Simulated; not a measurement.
# Sc_C (+1) in a 128-atom cell of C (Fd-3m)

How does the lattice of C (Fd-3m) respond to Sc_C at charge +1, and which states lie at the filling edge? The model is a cell of 128 host atoms with 1 C taken out and 1 Sc put in.

Program: an electronic-structure code. Level of theory: plane-wave PAW DFT, PBEsol; relaxation and single points of a defect supercell at fixed charge in a uniform background. Results are calculated unless marked as measured.

## (1) Starting point

The cell holds 128 atoms: 127 C and 1 Sc. Cell: a = 10.052 Å, b = 10.052 Å, c = 10.052 Å, α = 60.0°, β = 60.0°, γ = 60.0°. It derives from C (space group Fd-3m). Nearest the centre at fractional (0.500, 0.500, 0.500): Sc85 at 0.00 Å, C86 at 1.54 Å, C54 at 1.54 Å, C78 at 1.54 Å, C84 at 1.54 Å, C53 at 2.51 Å, C55 at 2.51 Å, C83 at 2.51 Å. The cell carries charge +1.

Screening for the image-charge correction: ε∞ = 5.87, ε0 = 5.87, from a response run on this crystal (DFPT, PBEsol) at that run's own cell.

The cell's shortest repeat is 10.1 Å.

## (2) Geometry, PBEsol

Random displacements of about 0.05 Å break the site symmetry at the start, so that the relaxation can reach a distorted minimum if there is one. Forces are taken at one point at (¼, ¼, ¼). The cell holds 1 electron fewer than the neutral one, with a uniform background that keeps it neutral on the whole.

Input file qp1.relax/input.yaml:

```yaml
crystal:
  lattice:
    - [0.0, 7.10752372, 7.10752372]
    - [7.10752372, 0.0, 7.10752372]
    - [7.10752372, 7.10752372, 0.0]
  atoms:
    - { symbol: C, position: [0.0, 0.0, 0.0] }
    - { symbol: C, position: [0.0625, 0.0625, 0.0625] }
[... 19 atom lines left out ...]
    - { symbol: C, position: [0.0625, 0.5625, 0.5625] }
[... 1 atom line left out ...]
    - { symbol: C, position: [0.0625, 0.5625, 0.8125] }
[... 21 atom lines left out ...]
    - { symbol: C, position: [0.3125, 0.3125, 0.5625] }
    - { symbol: C, position: [0.25, 0.25, 0.75] }
    - { symbol: C, position: [0.3125, 0.3125, 0.8125] }
[... 3 atom lines left out ...]
    - { symbol: C, position: [0.3125, 0.5625, 0.3125] }
    - { symbol: C, position: [0.25, 0.5, 0.5] }
    - { symbol: C, position: [0.3125, 0.5625, 0.5625] }
    - { symbol: C, position: [0.25, 0.5, 0.75] }
    - { symbol: C, position: [0.3125, 0.5625, 0.8125] }
[... 2 atom lines left out ...]
    - { symbol: C, position: [0.25, 0.75, 0.25] }
    - { symbol: C, position: [0.3125, 0.8125, 0.3125] }
    - { symbol: C, position: [0.25, 0.75, 0.5] }
    - { symbol: C, position: [0.3125, 0.8125, 0.5625] }
    - { symbol: C, position: [0.25, 0.75, 0.75] }
[... 6 atom lines left out ...]
    - { symbol: C, position: [0.5625, 0.0625, 0.5625] }
[... 1 atom line left out ...]
    - { symbol: C, position: [0.5625, 0.0625, 0.8125] }
[... 3 atom lines left out ...]
    - { symbol: C, position: [0.5625, 0.3125, 0.3125] }
    - { symbol: C, position: [0.5, 0.25, 0.5] }
    - { symbol: C, position: [0.5625, 0.3125, 0.5625] }
    - { symbol: C, position: [0.5, 0.25, 0.75] }
    - { symbol: C, position: [0.5625, 0.3125, 0.8125] }
[... 1 atom line left out ...]
    - { symbol: C, position: [0.5625, 0.5625, 0.0625] }
    - { symbol: C, position: [0.5, 0.5, 0.25] }
    - { symbol: C, position: [0.5625, 0.5625, 0.3125] }
    - { symbol: Sc, position: [0.5, 0.5, 0.5] }
    - { symbol: C, position: [0.5625, 0.5625, 0.5625] }
    - { symbol: C, position: [0.5, 0.5, 0.75] }
    - { symbol: C, position: [0.5625, 0.5625, 0.8125] }
[... 1 atom line left out ...]
    - { symbol: C, position: [0.5625, 0.8125, 0.0625] }
    - { symbol: C, position: [0.5, 0.75, 0.25] }
    - { symbol: C, position: [0.5625, 0.8125, 0.3125] }
    - { symbol: C, position: [0.5, 0.75, 0.5] }
    - { symbol: C, position: [0.5625, 0.8125, 0.5625] }
[... 7 atom lines left out ...]
    - { symbol: C, position: [0.8125, 0.0625, 0.5625] }
[... 4 atom lines left out ...]
    - { symbol: C, position: [0.75, 0.25, 0.25] }
    - { symbol: C, position: [0.8125, 0.3125, 0.3125] }
    - { symbol: C, position: [0.75, 0.25, 0.5] }
    - { symbol: C, position: [0.8125, 0.3125, 0.5625] }
    - { symbol: C, position: [0.75, 0.25, 0.75] }
[... 2 atom lines left out ...]
    - { symbol: C, position: [0.8125, 0.5625, 0.0625] }
    - { symbol: C, position: [0.75, 0.5, 0.25] }
    - { symbol: C, position: [0.8125, 0.5625, 0.3125] }
    - { symbol: C, position: [0.75, 0.5, 0.5] }
[... 5 atom lines left out ...]
    - { symbol: C, position: [0.75, 0.75, 0.25] }
[... 4 atom lines left out ...]
    - { symbol: C, position: [0.8125, 0.8125, 0.8125] }
  host:
    repeats: [4, 4, 4]
    atoms:
      - { symbol: C, position: [0.0, 0.0, 0.0] }
      - { symbol: C, position: [0.25, 0.25, 0.25] }
total_charge: 1
basis:
  ecutwfc: 420
  xc_grid: 2
hamiltonian:
  xc: pbesol
  pseudopotentials: { kind: paw, paw: { folder: soft_1 }, xc_functional: pbe }
kpoints:
  mp_grid: { grid: [1, 1, 1], shift: [0.25, 0.25, 0.25] }
scf:
  occupations: { method: fixed }
  max_iter: 60
output:
  forces: true
  charged_corrections:
    epsilon: 5.87
    static_epsilon: 5.87
    defect_position: [0.5, 0.5, 0.5]
relax:
  f_tol: 0.02
  max_steps: 80
  random_displacement: { amplitude: 0.05, seed: 945 }
checkpoint:
  write: "../qp1.relax.run"
  compress: false
  write_wavefunctions: true
  write_every: 100000
```

Launch:

```console
$ dft run input.yaml --threads 4 --pin off --max-ram 15073MiB --backend cpu --events-out ev --progress --plain --runs-dir out
```

Numbers of over 12 decimals in the logs are rounded to 6 here.

What it wrote:

```text
[... repeated set-up lines and file paths are left out, and long positions are rounded to six places ...]
Engine: dft, aarch64-unknown-linux-gnu
Pseudopotentials: kind: paw
Pseudopotential: C, paw, valence charge 4, recommended cutoff 420 eV (normal), soft_1/C.paw
Pseudopotential: Sc, paw, valence charge 11, recommended cutoff 420 eV (normal), soft_1/Sc.paw
Functional definition: PBEsol
  exchange = pbesol_x
  correlation = pbesol_c
Crystal: 128 atoms, lattice volume = 718.100 Å³
Basis set: ecut = 420 eV, 14163 PW (Γ), exchange–correlation on 144×144×144 points (8 copies of the dense FFT grid, shifted against one another)
Bands: 387, of which v1, the nominal top of the filled ones, is band 259 counted from 1 (258 counted from 0)
Symmetry: 1 space group operations
k-points: 1
Non-local potential: C, projectors of the file, l = 0: 2, l = 1: 2, l = 2: 1
Non-local potential: Sc, projectors of the file, l = 0: 3, l = 1: 2, l = 2: 3, l = 3: 1
PAW form: soft (Blöchl's): semilocal exchange-correlation on the pseudo side does not see the compensation charge
PAW frozen core: C, regenerated for the run's functional, and the local potential with it (the file was generated under x = pbe(κ = 0.804, μ = 0.219515), c = pbe(β = 0.066725))
PAW frozen core: Sc, regenerated for the run's functional, and the local potential with it (the file was generated under x = pbe(κ = 0.804, μ = 0.219515), c = pbe(β = 0.066725))
PAW one-centre angular grid: C, 110 points (default); XC on 64 Gauss nodes
PAW one-centre angular grid: Sc, 590 points (default); XC on 64 Gauss nodes
Initial density: superposition of atomic densities (chi_scale 0.1, normalization cell, long waves kept (reshape's long-wave potential 0.28 eV rms))
Initial wavefunctions: pseudopotential atomic-orbital guess
Functional: x = pbesol(κ = 0.804, μ = 0.123457), c = pbesol(β = 0.046)
SCF iter   1: F=—  HF=-33488.502249 eV  |F-HF|=—  |Δ(HF+E_count)|=         —  Δρ=1.77e-1  dr2=4.30e2  ethr=3.10e-3  ⟨swp⟩=4.0  Hψ=1303  notcnv=0  defer=125
preconditioner: auto → Resta (q_TF=auto, 2.584 Å⁻¹)  ε∞=4.4  [insulator: Δε(μ)=0.312 eV  Ē_g=16.916 eV  n_scr=180 (ndim 8)  ℏωp=31.3 eV  f_vac=0.000  ε∞_Penn≈4.4]
SCF iter   2: F=—  HF=-33440.684606 eV  |F-HF|=—  |Δ(HF+E_count)|=    4.78e1  Δρ=1.03e-1  dr2=9.48e1  ethr=3.10e-3  ⟨swp⟩=5.0  Hψ=936  notcnv=0  defer=125
SCF iter   3: F=—  HF=-33421.821515 eV  |F-HF|=—  |Δ(HF+E_count)|=    1.89e1  Δρ=5.64e-2  dr2=1.81e1  ethr=3.10e-3  ⟨swp⟩=4.0  Hψ=667  notcnv=0  defer=126
SCF iter   4: F=—  HF=-33419.468506 eV  |F-HF|=—  |Δ(HF+E_count)|=    2.35e0  Δρ=4.08e-2  dr2=1.59e1  ethr=3.10e-3  ⟨swp⟩=3.0  Hψ=665  notcnv=0  defer=125
SCF iter   5: F=—  HF=-33416.856490 eV  |F-HF|=—  |Δ(HF+E_count)|=    2.61e0  Δρ=2.26e-2  dr2=1.16e1  ethr=3.08e-3  ⟨swp⟩=2.0  Hψ=403  notcnv=0  defer=125
SCF iter   6: F=—  HF=-33416.011534 eV  |F-HF|=—  |Δ(HF+E_count)|=   8.45e-1  Δρ=1.03e-2  dr2=7.98e-1  ethr=2.24e-3  ⟨swp⟩=4.0  Hψ=533  notcnv=0  defer=125
SCF iter   7: F=—  HF=-33416.015042 eV  |F-HF|=—  |Δ(HF+E_count)|=   3.51e-3  Δρ=8.54e-3  dr2=9.80e-1  ethr=1.54e-4  ⟨swp⟩=3.0  Hψ=657  notcnv=0  defer=126
SCF iter   8: F=—  HF=-33415.958995 eV  |F-HF|=—  |Δ(HF+E_count)|=   5.60e-2  Δρ=1.03e-2  dr2=1.24e0  ethr=1.54e-4  ⟨swp⟩=3.0  Hψ=531  notcnv=0  defer=126
SCF iter   9: F=—  HF=-33415.902885 eV  |F-HF|=—  |Δ(HF+E_count)|=   5.61e-2  Δρ=5.58e-3  dr2=3.00e-1  ethr=1.54e-4  ⟨swp⟩=2.0  Hψ=397  notcnv=0  defer=125
SCF iter  10: F=—  HF=-33415.889687 eV  |F-HF|=—  |Δ(HF+E_count)|=   1.32e-2  Δρ=2.27e-3  dr2=8.57e-2  ethr=5.79e-5  ⟨swp⟩=3.0  Hψ=529  notcnv=0  defer=126
SCF iter  11: F=—  HF=-33415.878199 eV  |F-HF|=—  |Δ(HF+E_count)|=   1.15e-2  Δρ=1.29e-3  dr2=1.69e-2  ethr=1.65e-5  ⟨swp⟩=4.0  Hψ=578  notcnv=0  defer=126
SCF iter  12: F=—  HF=-33415.876944 eV  |F-HF|=—  |Δ(HF+E_count)|=   1.25e-3  Δρ=5.19e-4  dr2=2.25e-3  ethr=3.27e-6  ⟨swp⟩=4.0  Hψ=530  notcnv=0  defer=126
SCF iter  13: F=—  HF=-33415.876082 eV  |F-HF|=—  |Δ(HF+E_count)|=   8.63e-4  Δρ=1.67e-4  dr2=3.30e-4  ethr=4.33e-7  ⟨swp⟩=2.0  Hψ=392  notcnv=0  defer=126
SCF iter  14: F=—  HF=-33415.876053 eV  |F-HF|=—  |Δ(HF+E_count)|=   2.93e-5  Δρ=1.07e-4  dr2=1.14e-4  ethr=6.36e-8  ⟨swp⟩=2.0  Hψ=524  notcnv=0  defer=126
SCF iter  15: F=-33415.876038 eV  HF=-33415.876045 eV  |F-HF|=6.38e-6  |Δ(HF+E_count)|=   8.02e-6  Δρ=3.13e-5  dr2=8.11e-6  ethr=1.93e-9  ⟨swp⟩=3.0  Hψ=1175  notcnv=0
SCF 1 converged in 15 iterations: F = -33415.876038 eV  dr2 = 8.11e-6
  greatest PAW one-centre occupation: 0.996 electrons in one spin orbital (limit 2), on the Sc atom at site 84 (counted from 0), in its partial waves of l = 0
relax step   1: F+E_penalty+E_count = -33415.87603821 eV  Δ(F+E_penalty+E_count) = +0.000e0 eV  max|allowed force component| = 1.334e1 eV/Å  Δτ_max = 0.0000 Å  (15 SCF iters, dr2 threshold 1.00e-5 eV, accepted)
[... the SCF cycles and remarks between the steps are left out from here to the last step ...]
relax step   2: F+E_penalty+E_count = -33431.05421695 eV  Δ(F+E_penalty+E_count) = -1.518e1 eV  max|allowed force component| = 7.838e0 eV/Å  Δτ_max = 0.1601 Å  (10 SCF iters, dr2 threshold 1.00e-4 eV, accepted)
relax step   3: F+E_penalty+E_count = -33435.58584381 eV  Δ(F+E_penalty+E_count) = -4.532e0 eV  max|allowed force component| = 4.211e0 eV/Å  Δτ_max = 0.2000 Å  (7 SCF iters, dr2 threshold 1.00e-4 eV, accepted)
relax step   4: F+E_penalty+E_count = -33436.71510460 eV  Δ(F+E_penalty+E_count) = -1.129e0 eV  max|allowed force component| = 2.304e0 eV/Å  Δτ_max = 0.1958 Å  (7 SCF iters, dr2 threshold 1.00e-4 eV, accepted)
relax step   5: F+E_penalty+E_count = -33437.00914017 eV  Δ(F+E_penalty+E_count) = -2.940e-1 eV  max|allowed force component| = 5.964e-1 eV/Å  Δτ_max = 0.2000 Å  (7 SCF iters, dr2 threshold 1.00e-4 eV, accepted)
relax step   6: F+E_penalty+E_count = -33437.06163982 eV  Δ(F+E_penalty+E_count) = -5.250e-2 eV  max|allowed force component| = 3.394e-1 eV/Å  Δτ_max = 0.0357 Å  (6 SCF iters, dr2 threshold 2.38e-5 eV, accepted)
relax step   7: F+E_penalty+E_count = -33437.07552869 eV  Δ(F+E_penalty+E_count) = -1.389e-2 eV  max|allowed force component| = 2.688e-1 eV/Å  Δτ_max = 0.0247 Å  (6 SCF iters, dr2 threshold 7.72e-6 eV, accepted)
relax step   8: F+E_penalty+E_count = -33437.08688323 eV  Δ(F+E_penalty+E_count) = -1.135e-2 eV  max|allowed force component| = 2.228e-1 eV/Å  Δτ_max = 0.0373 Å  (6 SCF iters, dr2 threshold 2.34e-5 eV, accepted)
relax step   9: F+E_penalty+E_count = -33437.09979752 eV  Δ(F+E_penalty+E_count) = -1.291e-2 eV  max|allowed force component| = 3.418e-1 eV/Å  Δτ_max = 0.0473 Å  (6 SCF iters, dr2 threshold 3.11e-5 eV, accepted)
relax step  10: F+E_penalty+E_count = -33437.12436171 eV  Δ(F+E_penalty+E_count) = -2.456e-2 eV  max|allowed force component| = 7.342e-1 eV/Å  Δτ_max = 0.0932 Å  (6 SCF iters, dr2 threshold 8.03e-5 eV, accepted)
relax step  11: F+E_penalty+E_count = -33437.07576004 eV  Δ(F+E_penalty+E_count) = +4.860e-2 eV  max|allowed force component| = 1.955e0 eV/Å  Δτ_max = 0.1951 Å  (6 SCF iters, dr2 threshold 1.00e-4 eV, rejected (line search))
relax step  12: F+E_penalty+E_count = -33437.20696509 eV  Δ(F+E_penalty+E_count) = -8.260e-2 eV  max|allowed force component| = 8.316e-1 eV/Å  Δτ_max = 0.0834 Å  (8 SCF iters, accepted)
relax step  13: F+E_penalty+E_count = -33437.30404416 eV  Δ(F+E_penalty+E_count) = -9.708e-2 eV  max|allowed force component| = 7.709e-1 eV/Å  Δτ_max = 0.0957 Å  (5 SCF iters, dr2 threshold 1.00e-4 eV, accepted)
relax step  14: F+E_penalty+E_count = -33437.13814596 eV  Δ(F+E_penalty+E_count) = +1.659e-1 eV  max|allowed force component| = 1.638e0 eV/Å  Δτ_max = 0.1466 Å  (6 SCF iters, dr2 threshold 1.00e-4 eV, rejected (line search))
relax step  15: F+E_penalty+E_count = -33437.37083218 eV  Δ(F+E_penalty+E_count) = -6.679e-2 eV  max|allowed force component| = 4.731e-1 eV/Å  Δτ_max = 0.0733 Å  (8 SCF iters, accepted)
relax step  16: F+E_penalty+E_count = -33437.40255636 eV  Δ(F+E_penalty+E_count) = -3.172e-2 eV  max|allowed force component| = 2.060e-1 eV/Å  Δτ_max = 0.0750 Å  (5 SCF iters, dr2 threshold 8.43e-5 eV, accepted)
relax step  17: F+E_penalty+E_count = -33437.40702569 eV  Δ(F+E_penalty+E_count) = -4.469e-3 eV  max|allowed force component| = 2.418e-1 eV/Å  Δτ_max = 0.1019 Å  (6 SCF iters, dr2 threshold 8.04e-6 eV, accepted)
relax step  18: F+E_penalty+E_count = -33437.41465690 eV  Δ(F+E_penalty+E_count) = -7.631e-3 eV  max|allowed force component| = 1.822e-1 eV/Å  Δτ_max = 0.0308 Å  (5 SCF iters, dr2 threshold 1.11e-5 eV, accepted)
relax step  19: F+E_penalty+E_count = -33437.41785001 eV  Δ(F+E_penalty+E_count) = -3.193e-3 eV  max|allowed force component| = 4.122e-2 eV/Å  Δτ_max = 0.0215 Å  (5 SCF iters, dr2 threshold 1.88e-5 eV, accepted)
relax step  20: F+E_penalty+E_count = -33437.41813601 eV  Δ(F+E_penalty+E_count) = -2.860e-4 eV  max|allowed force component| = 7.383e-2 eV/Å  Δτ_max = 0.0044 Å  (6 SCF iters, accepted)
relax step  21: F+E_penalty+E_count = -33437.41808332 eV  Δ(F+E_penalty+E_count) = +5.269e-5 eV  max|allowed force component| = 4.008e-2 eV/Å  Δτ_max = 0.0098 Å  (6 SCF iters, rejected (line search))
relax step  22: F+E_penalty+E_count = -33437.41836062 eV  Δ(F+E_penalty+E_count) = -2.246e-4 eV  max|allowed force component| = 2.173e-2 eV/Å  Δτ_max = 0.0035 Å  (6 SCF iters, accepted)
SCF iter   1: F=—  HF=-33437.419089 eV  |F-HF|=—  |Δ(HF+E_count)|=         —  Δρ=5.44e-5  dr2=2.04e-5  ethr=3.89e-8  ⟨swp⟩=4.0  Hψ=729  notcnv=0  defer=123
SCF iter   2: F=—  HF=-33437.418378 eV  |F-HF|=—  |Δ(HF+E_count)|=   7.11e-4  Δρ=2.53e-5  dr2=3.22e-6  ethr=3.94e-9  ⟨swp⟩=2.0  Hψ=653  notcnv=0  defer=123
SCF iter   3: F=—  HF=-33437.418377 eV  |F-HF|=—  |Δ(HF+E_count)|=   8.60e-7  Δρ=9.55e-6  dr2=9.60e-7  ethr=6.21e-10  ⟨swp⟩=3.0  Hψ=525  notcnv=0  defer=123
SCF iter   4: F=-33437.418377 eV  HF=-33437.418377 eV  |F-HF|=4.85e-8  |Δ(HF+E_count)|=   1.36e-7  Δρ=3.13e-6  dr2=6.91e-8  ethr=1.93e-11  ⟨swp⟩=3.0  Hψ=1173  notcnv=0
SCF 23 converged in 4 iterations: F = -33437.418377 eV  dr2 = 6.91e-8
relax step  23: F+E_penalty+E_count = -33437.41837713 eV  Δ(F+E_penalty+E_count) = -1.651e-5 eV  max|allowed force component| = 5.424e-3 eV/Å  Δτ_max = 0.0007 Å  (4 SCF iters, accepted)
NSCF: frozen V_eff on 1 k-points
the band table was solved once a step of the walk had ended and its energy, with any forces and stress, was formed, with the checks that follow a solve (1773 applications of the Hamiltonian). They found nothing against the state; [...]
SCF converged after 4 iterations
Free energy (F): -33437.418377 eV
Harris-Foulkes:  -33437.418377 eV  (|F-HF|=4.85e-8)
Internal energy: -33437.418377 eV  (E = F + TS)
E sigma→0 (E₀):  -33437.418377 eV
Fermi energy:    14.131015 eV
--- Per-component energies (eV) ---
  E_band       = 2260.404898
  E_kinetic    = 11681.830280
  E_local      = -7583.778153  (includes V_loc(G=0)·N_el)
  E_nonlocal   = 3064.829859
  E_hartree    = 1922.154555
  E_xc         = -6115.977653
  E_vxc        = -7577.229106  (∫ρ·V_xc dr)
  E_paw        = -13173.413349  (= ΣΔE_a)
  E_vpaw       = -1169.559665  (= ΣTr[D̂ρ^β])
  E_aug_tail   = 0.002631  (compensation charges beyond the density's cutoff)
  E_ewald      = -23235.875335
  E_core_change = 2.808787  (= ΣΔE_core)
  E_smearing   = -0.000000  (= −TS)
  E_closure    = 0.000000  (closes the sum)
  E_deformation_potential = 22.210637  (in the stress; not in F)
  Σ components = -33437.418377   (vs F -33437.418377, Δ=0.00e0)
--- Forces (eV/Å), atoms counted from 1 ---
  atom   1  C      0.00024651    -0.00025737     0.00024261
  atom   2  C     -0.00013138    -0.00000174     0.00007226
  [... 50 atoms left out ...]
  atom  53  C      0.00041778     0.00018456     0.00004566
  atom  54  C     -0.00011770     0.00015406     0.00021380
  atom  55  C     -0.00066432     0.00080070    -0.00022353
  [... 5 atoms left out ...]
  atom  61  C     -0.00081212     0.00115192    -0.00010822
  [... 16 atoms left out ...]
  atom  78  C      0.00303293    -0.00371136     0.00316224
  atom  79  C      0.00019370    -0.00100090     0.00059320
  [... 4 atoms left out ...]
  atom  84  C     -0.00063212    -0.00029085    -0.00006581
  atom  85  Sc     0.00043042     0.00483857     0.00041029
  atom  86  C     -0.00264737    -0.00542310    -0.00195946
  atom  87  C     -0.00058769    -0.00184818    -0.00048666
  [... 41 atoms left out ...]
  max |Σ_I F_I| component: 2.68e-4 eV/Å
--- Charged-cell corrections in eV (Makov–Payne, q = +1.000 e, ε = 5.870) ---
  F (periodic)     = -33437.418377  (uncorrected; the corrections below are reported, never added to it)
  E_corr1          = +0.395605  (monopole, q²α_M/2εL)
  F Makov-Payne    = -33437.022772  (F + E_corr1; no measured alignment; for a localised charge, not one spread in a band: unchecked)
  no potential alignment in this run, which stands beside a crystal: run the host's input off dft write-host-input, and read the two finished runs by dft place-levels (neither reads a slab, a wire or a sheet, whose cell leaves a vacuum)
--- Band table (eV) ---
  k-point 0: bands = ["-33.2101", "-13.1358", "-12.4454", "-12.3387", [... 379 left out ...] "24.5302", "24.6009", "24.6185", "24.6600"]
--- Relaxed structure (23 steps of the walk, 20 accepted, 0 SCFs on fresh bases) ---
  F+E_penalty+E_count = -33437.41837713 eV   max|allowed force component| = 5.424e-3 eV/Å
  atoms:
    - { symbol: C, position: [0.000316, 0.000330, 1.0283056742966428e-5] }
    - { symbol: C, position: [0.062920, 0.062665, 0.062615] }
    [... 50 atoms left out ...]
    - { symbol: C, position: [0.241360, 0.500900, 0.505412] }
    - { symbol: C, position: [0.253328, 0.577281, 0.594013] }
    - { symbol: C, position: [0.243412, 0.498144, 0.761223] }
    [... 5 atoms left out ...]
    - { symbol: C, position: [0.243795, 0.752082, 0.505059] }
    [... 16 atoms left out ...]
    - { symbol: C, position: [0.572445, 0.289863, 0.572137] }
    - { symbol: C, position: [0.501258, 0.247317, 0.752236] }
    [... 4 atoms left out ...]
    - { symbol: C, position: [0.594319, 0.577279, 0.253029] }
    - { symbol: Sc, position: [0.469890, 0.523781, 0.469590] }
    - { symbol: C, position: [0.568997, 0.567919, 0.568691] }
    - { symbol: C, position: [0.500815, 0.500710, 0.750490] }
    [... 41 atoms left out ...]
```

The job ended after 5.1 min (4 threads of Arm Neoverse V2, shared host; peak memory 1.9 GiB; 19 min of CPU time).

Relaxation path (22 of 23):

```tsv
step	energy less that of the first step (eV)	largest force component (eV/Å)
1	0.0000	13.3354
2	-15.1782	7.8377
3	-19.7098	4.2107
4	-20.8391	2.3039
5	-21.1331	0.5964
6	-21.1856	0.3394
7	-21.1995	0.2688
8	-21.2108	0.2228
9	-21.2238	0.3418
10	-21.2483	0.7342
11	-21.1997	1.9553
13	-21.4280	0.7709
14	-21.2621	1.6380
15	-21.4948	0.4731
16	-21.5265	0.2060
17	-21.5310	0.2418
18	-21.5386	0.1822
19	-21.5418	0.0412
20	-21.5421	0.0738
21	-21.5420	0.0401
22	-21.5423	0.0217
23	-21.5423	0.0054
```

Relaxation steps 11, 14, 21 were tried and not accepted.

The atoms that moved most (Å, from the sites as typed, ahead of the random displacement, the mean shift of all atoms taken out):

```tsv
atom	dx	dy	dz	length
C54	0.327	-0.194	-0.320	0.497
C84	-0.320	-0.194	0.327	0.497
Sc85	-0.049	-0.427	-0.049	0.433
C78	-0.095	0.142	-0.095	0.195
C86	0.080	0.093	0.080	0.147
C115	-0.064	0.036	0.064	0.098
C55	0.064	0.036	-0.064	0.098
C53	0.043	-0.020	-0.059	0.076
```

The largest force component ends at 0.0054 eV/Å, within the tolerance of 0.02 eV/Å. The energy fell by 21.54 eV, counted from the randomly displaced start.

Neighbours of Sc85 at the end:

```tsv
atom	distance (Å)
C54	1.836
C84	1.836
C78	1.967
C86	2.014
C53	2.253
C83	2.253
C61	2.313
C91	2.313
```

(Part 1 of 2 ends here.)

[Logs are printed without paths, hosts, clocks, repeated set-up lines and the standing remarks that a program may print on its own settings, such as how far it seeks lower states.]

[Hosts, paths, dates, database ids (printed as entryN), source tags and the programs' standing remarks are cut or masked in the printed files.]

[A defect's name tells the site on which it was built; relaxed atoms can leave that site.]

[For some hosts the program warned that the k-mesh of the response run may be too coarse for force constants and the static dielectric constant; such warnings are not shown here.]
